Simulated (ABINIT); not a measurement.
# Quasiparticle gap of GaS (P6_3/mmc) in ABINIT, part 3 of 3

How does a plane-wave GW calculation on GaS (P6_3/mmc) run from the first input to the gap?

ABINIT 10.8.3; PBE and many-body steps on it, plane waves. Known limits of the many-body steps: not at the basis limit; no spin-orbit coupling; coarse k mesh.

So far. Step 4 (Empty states on the mesh, 3×3×1 mesh, 202 bands): On this mesh the gap is 1.644 eV. The earlier step found 1.582 eV, so this mesh misses an edge. Step 5 (Screening, 3×3×1 mesh, 184 bands, screening to 108.8 eV): Local fields lower ε∞ by 13 %. On a Γ-centred mesh this coarse the value itself is usually too large, while a short band sum pulls it down.

## 6. Self-energy, 3×3×1 mesh, 184 bands, screening to 108.8 eV

The self-energy is evaluated for the states that the input lists, and the levels follow from it, in one-shot runs by the linearised quasiparticle equation.

This step: G0W0 on PBE, plane waves, norm-conserving pseudopotentials.

Contents of run.abi:

```
acell 3*1.0 Angstrom
rprim 
  3.585000000019 -0.000000000004 0.000000000000
  -1.792500000006 3.104701072586 0.000000000000
  0.000000000000 0.000000000000 15.500000000000
ntypat 2
znucl 31 16
natom 8
typat 1 1 1 1 2 2 2 2
xred 
  0.333333333333 0.666666666667 0.170000000000
  0.666666666667 0.333333333333 0.670000000000
  0.333333333333 0.666666666667 0.330000000000
  0.666666666667 0.333333333333 0.830000000000
  0.333333333333 0.666666666667 0.600000000000
  0.666666666667 0.333333333333 0.100000000000
  0.333333333333 0.666666666667 0.900000000000
  0.666666666667 0.333333333333 0.400000000000
pp_dirpath "pseudos"
pseudos "Ga.upf, S.upf"
ecut 45
ngkpt 3 3 1
nshiftk 1
shiftk 0 0 0
kptopt 1
chksymbreak 0
istwfk *1
occopt 1
irdwfk 1
optdriver 4
nband 184
gwcalctyp 0
ecutsigx 45
symsigma 1
nkptgw 1
kptgw 
  0.0000000000 0.0000000000 0.0000000000
bdgw 
  52 56
ecuteps 4
irdscr 1
ppmodel 1
indata_prefix "in"
outdata_prefix "out"
tmpdata_prefix "tmp"
```

The run is started by

```bash
> OMP_NUM_THREADS=1 mpirun -n 8 abinit run.abi > log
```

Numbers of over 12 decimals in the logs are rounded to 6 here.

The log of the run:

```text
.Version 10.8.3 of ABINIT. v10.8.2 released Aug 2026.

 Symmetries : space group P6_3/m m c (#194); Bravais hP (primitive hexag.)
[... echo of the input left out ...]
== DATASET  1 ==================================================================
-   mpi_nproc: 8, omp_nthreads: 1 (-1 if OMP is not activated)

--- !DatasetInfo
iteration_state: {dtset: 1, }
dimensions: {natom: 8, nkpt: 3, mband: 184, nsppol: 1, nspinor: 1, nspden: 1, mpw: 16842, }
cutoff_energies: {ecut:  45.0, pawecutdg:  -1.0, }
electrons: {nelect:   1.08000000E+02, charge:   0.00000000E+00, occopt:   1.00000000E+00, tsmear:   1.00000000E-02, }

 SIGMA: Calculation of the GW corrections

 Based on a program developped by R.W. Godby, V. Olevano, G. Onida, and L. Reining.
 Incorporated in ABINIT by V. Olevano, G.-M. Rignanese, and M. Torrent.
.Using double precision arithmetic ; gwpc =  8

[... cell and pseudopotentials left out ...]
--------------------------------------------------------------------------------

 ==== K-mesh for the wavefunctions ====
 Number of points in the irreducible wedge :     3
[... list of points left out ...]
 Together with 24 symmetry operations and time-reversal symmetry
 yields     9 points in the full Brillouin Zone.

 ==== Q-mesh for screening function ====
 Number of points in the irreducible wedge :     3
[... list of points left out ...]
 Together with 24 symmetry operations and time-reversal symmetry
 yields     9 points in the full Brillouin Zone.

 vcoul_init : cutoff-mode = AUXILIARY_FUNCTION
 q-points for optical limit:   1
     1)      0.000010    0.000020    0.000030
 setmesh: FFT mesh size selected  =    36x   36x  180
          total number of points  =       233280

 Number of electrons calculated from density =  108.0000; Expected =  108.0000
 average of density, n =  0.092766
 r_s =    1.3704
 omega_plasma =   29.3798 [eV]

 === KS Band Gaps ===
  >>>> For spin  1
   Minimum direct gap =   1.6435 [eV], located at k-point      :   0.0000  0.0000  0.0000
   Fundamental gap    =   1.6435 [eV], Top of valence bands at :   0.0000  0.0000  0.0000
                                       Bottom of conduction at :   0.0000  0.0000  0.0000
 SIGMA fundamental parameters:
 PLASMON POLE MODEL  1
 number of plane-waves for SigmaX                16751
 number of plane-waves for SigmaC and W            393
 number of plane-waves for wavefunctions         16751
 number of bands                                   184
 number of independent spin polarizations            1
 number of spinorial components                      1
 number of k-points in IBZ                           3
 number of q-points in IBZ                           3
 number of symmetry operations                      24
 number of k-points in BZ                            9
 number of q-points in BZ                            9
 number of frequencies for dSigma/dE                 9
 frequency step for dSigma/dE [eV]                0.25
 number of omega for Sigma on real axis              0
 max omega for Sigma on real axis  [eV]           0.00
 zcut for avoiding poles [eV]                     0.10

 EPSILON^-1 parameters (SCR file):
 dimension of the eps^-1 matrix on file            393
 dimension of the eps^-1 matrix used               393
 number of plane-waves for wavefunctions         16751
 number of bands                                   184
 number of q-points in IBZ                           3
 number of frequencies                               2
 number of real frequencies                          1
 number of imag frequencies                          1

 matrix elements of self-energy operator (all in [eV])

 Perturbative Calculation

--- !SelfEnergy_ee
iteration_state: {dtset: 1, }
kpoint     : [   0.000,    0.000,    0.000, ]
spin       : 1
KS_gap     :    1.644
QP_gap     :    2.755
Delta_QP_KS:    1.111
data: !SigmaeeData |
     Band     E0 <VxcDFT>   SigX SigC(E0)      Z dSigC/dE  Sig(E)    E-E0       E
       52   3.102 -14.314 -17.624   2.682   0.777  -0.288 -14.802  -0.488   2.615
       53   3.102 -14.314 -17.624   2.682   0.777  -0.288 -14.802  -0.488   2.615
       54   4.527 -13.446 -15.736   1.785   0.784  -0.275 -13.842  -0.396   4.130
       55   6.170 -12.608  -8.033  -3.679   0.798  -0.253 -11.893   0.715   6.885
       56   6.872 -12.992  -8.247  -3.755   0.793  -0.261 -12.207   0.785   7.657

== END DATASET(S) ==============================================================
================================================================================

 -outvars: echo values of variables after computation  --------
           etotal      0.0000000000E+00
            nband         184
             nkpt           3
          spgroup         194
 [... the other variables as echoed above ...]

 Calculation completed.
```

The job ended after 7.6 s (8 MPI ranks of AMD EPYC 9R45, shared host; peak memory 2.5 GiB).

This step gave:

- G0W0 gap on the points computed: 2.755 eV
- starting gap on the mesh: 1.644 eV
- k of the valence top: 0, 0, 0
- k of the conduction bottom: 0, 0, 0
- Z at the valence top: 0.784
- Z at the conduction bottom: 0.798
- least direct G0W0 gap on the computed points: 2.755 eV

The gap on the mesh goes from 1.64 eV to 2.75 eV, a correction of +1.11 eV. The start differs from the 1.58 eV found before because the two sample other k points.

Limits: finite bands, cutoff and mesh; no spin-orbit coupling; coarse k mesh. v1 is the top filled band, c1 the lowest empty one. Levels before and after the correction, in eV, zero at the valence-band top of each column:

|  | conduction bottom | valence top |
| --- | --- | --- |
| Kohn-Sham | 1.64 | 0.00 |
| G0W0 | 2.75 | 0.00 |

```csv
,level,energy (eV)
Kohn-Sham,Γ v3-v2,-1.424
Kohn-Sham,Γ v1,0.000
Kohn-Sham,Γ c1,1.644
Kohn-Sham,Γ c2,2.345
G0W0,Γ v3-v2,-1.515
G0W0,Γ v1,0.000
G0W0,Γ c1,2.755
G0W0,Γ c2,3.527
```

## 7. Where the time went

Times are wall times on 8 MPI ranks of AMD EPYC 9R45, shared host, good to a factor of about two.

| step | time | share | memory (GiB) |
| --- | --- | --- | --- |
| ground state | 2 min | 27 % | 1.5 |
| bands along the symmetry lines | 2.4 min | 32 % | 1.6 |
| empty states on the mesh | 2.2 min | 29 % | 1.0 |
| screening | 51 s | 11 % | 4.3 |
| self-energy | 7.6 s | 2 % | 2.5 |

## 8. Results

| Item | Value |
| --- | --- |
| PBE gap | 1.58 eV, indirect |
| G0W0 gap on the mesh | 2.75 eV |
| G0W0 gap over the zone (rigid shift) | 2.69 eV |
| GW settings | 3×3×1 mesh, 184 bands, screening to 108.8 eV, Godby-Needs plasmon pole |
| known limits | not at the basis limit; no spin-orbit coupling; coarse k mesh |

What this shows: G0W0 moves the gap on the mesh from 1.64 eV to 2.75 eV (+1.11 eV), with Z of 0.78 and 0.80 at the edges. The mesh misses the band edges by 0.06 eV in all; a rigid shift gives 2.69 eV for the zone. Local fields lower the RPA ε∞ on this mesh from 11.04 to 9.64; a Γ-centred mesh this coarse tends to raise both, most where the direct gap is narrow, while a short band sum lowers them. Only 1 of the mesh's irreducible points was corrected, so a valley elsewhere could overtake. Against experiment, by G0W0@PBE: the direct gap of 2.75 eV lies −0.29 eV from the measured 3.05 eV (direct, 77 K, quoted 2022); the gap of 2.69 eV lies +0.11 eV from the measured 2.58 eV (transport, 300 K, 2024); the gap of 2.69 eV lies +0.17 eV from the measured 2.52 eV (optical, 2022). An exciton line or allowed optical edge lies below the quasiparticle gap by the binding energy; a forbidden edge can push the onset above it. The calculation has static nuclei and no excitons; a measured gap holds zero-point and thermal motion, which mostly lowers it. Bands and cutoff are finite, so the gap is not at the basis limit. The miss can reach some tenths of an eV and take either sign; the mesh is an error of its own. In the G0W0 run levels were corrected at 1 k point alone, so a gap called «on the mesh» is the least over those, and an edge elsewhere would be missed. A denser mesh or path gives a starting gap of 1.58 eV: the GW mesh misses a band edge, so its gaps are not the fundamental one. The 3×3×1 mesh is coarse for this cell, which bears on the long-range parts of exchange and screening. The many-body steps are scalar-relativistic: spin-orbit coupling is not in them.

[Paths, hosts, dates, memory and timing lines, banners, echoed tables and standing remarks are left out of the program output.]

[Logs are printed without paths, hosts, clocks, repeated set-up lines and the standing remarks that a program may print on its own settings, such as how far it seeks lower states.]

[Runs of the session that timed out or met a known fault of the program may be left out.]

[Hosts, paths, dates, database ids (printed as entryN), source tags and the programs' standing remarks are cut or masked in the printed files.]

[G0W0 gaps are taken among the corrected bands and points alone; a level outside them can change the order at an edge.]

[Where the unnamed code stands beside ABINIT at settings called matched, ABINIT's density can come from a denser mesh and the files from another edition; pairs whose starting gaps differed by over 0.03 eV were left out, so agreement reads better than it is.]
